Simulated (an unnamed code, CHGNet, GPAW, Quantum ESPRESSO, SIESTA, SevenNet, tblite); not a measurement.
# What went wrong? GPAW on void in P4S5 (90 atoms)

Program: GPAW 26.7.0, a calculation on a cell of 40 P and 50 S, 27.8 Å³ an atom.

run.py

```python
import numpy as np
from ase.io import read
from gpaw import GPAW, FermiDirac

atoms = read("structure.xyz")
atoms.calc = GPAW(
    mode="lcao",
    basis="dzp",
    h=0.2,
    xc="PBE",
    kpts={"size": (1, 1, 1), "gamma": True},
    occupations=FermiDirac(0.05),
    maxiter=60,
    symmetry={"point_group": False},
    nbands=125,
    txt="gpaw.txt",
)
energy = atoms.get_potential_energy(force_consistent=True)
forces = atoms.get_forces()
print(f"energy {energy:.6f} eV")
print("forces (eV/A)")
for i, (a, f) in enumerate(zip(atoms, forces)):
    print(f"{i:4d} {a.symbol:2s} {f[0]:10.5f} {f[1]:10.5f} {f[2]:10.5f}")
print(f"Fermi level {atoms.calc.get_fermi_level():.4f} eV")
for k in range(len(atoms.calc.get_ibz_k_points())):
    for s in range(atoms.calc.get_number_of_spins()):
        e = atoms.calc.get_eigenvalues(kpt=k, spin=s)
        n = np.searchsorted(e, atoms.calc.get_fermi_level())
        print(f"k {k} spin {s} levels about the Fermi level:", np.round(e[max(n - 6, 0):n], 4).tolist(), "|", np.round(e[n:n + 6], 4).tolist())
```

structure.xyz

```xyz
90
Lattice="19.16700 0.00000 0.00000 0.00000 10.96600 0.00000 -5.72517 0.00000 11.92265" Properties=species:S:1:pos:R:3 pbc="T T T"
P 0.24854 1.61134 5.09729
P 3.31928 7.11233 0.83435
P 3.25048 9.38426 0.86308
P 0.24017 3.89260 5.12710
P 3.30686 2.71979 4.63898
P 0.10214 8.26277 1.35596
P 0.86187 2.72549 2.01147
P 2.66467 8.20882 3.96702
S -0.05529 1.16591 3.09440
S 3.59022 6.63147 2.92928
[... 76 atom lines left out ...]
S 11.15329 9.81128 6.42035
S 12.20414 4.30185 11.48974
S 12.83405 2.75433 8.42288
S 10.54139 8.27571 9.43451
```

Command:

```console
OMP_NUM_THREADS=1 python run.py > output.txt
```

Log:

```text
ValueError: Too few bands!  Electrons: 500.0, bands: 125
```

gpaw.txt:

```text
Input parameters:
  mode=LCAO(),
  basis={'default': 'dzp'},
  h=0.2,
  kpts=MonkhorstPack(size=(1, 1, 1), gamma=True),
  maxiter=60,
  nbands=125,
  occupations=Occupations(name='fermi-dirac', width=0.05, fixmagmom=False),
  symmetry=Symmetry(point_group=False),
  xc=XC(name='PBE')
timing:  # [seconds]
```

Wall time 1.6 s (1 thread of Intel Xeon 6975P-C (Granite Rapids), shared host); peak memory 0.16 GiB.

Banners, paths, timers and routine set-up lines are dropped from the logs unmarked, and long logs keep their key lines alone; longer cuts are marked.

Q: Find the fault and mend it.

Too few bands: bands 125. Mend: ask for at least half as many bands as electrons, and some more for the smearing.

The program stopped at the start.

[Also dropped from logs without a mark: logging warnings of Python, and SIESTA's first energy breakdown and zero terms.]

[Logs are printed without paths, hosts, clocks, repeated set-up lines and the standing remarks that a program may print on its own settings, such as how far it seeks lower states.]

[Hosts, paths, dates, database ids (printed as entryN), source tags and the programs' standing remarks are cut or masked in the printed files.]

[This study's Quantum ESPRESSO runs used version 7.5.]
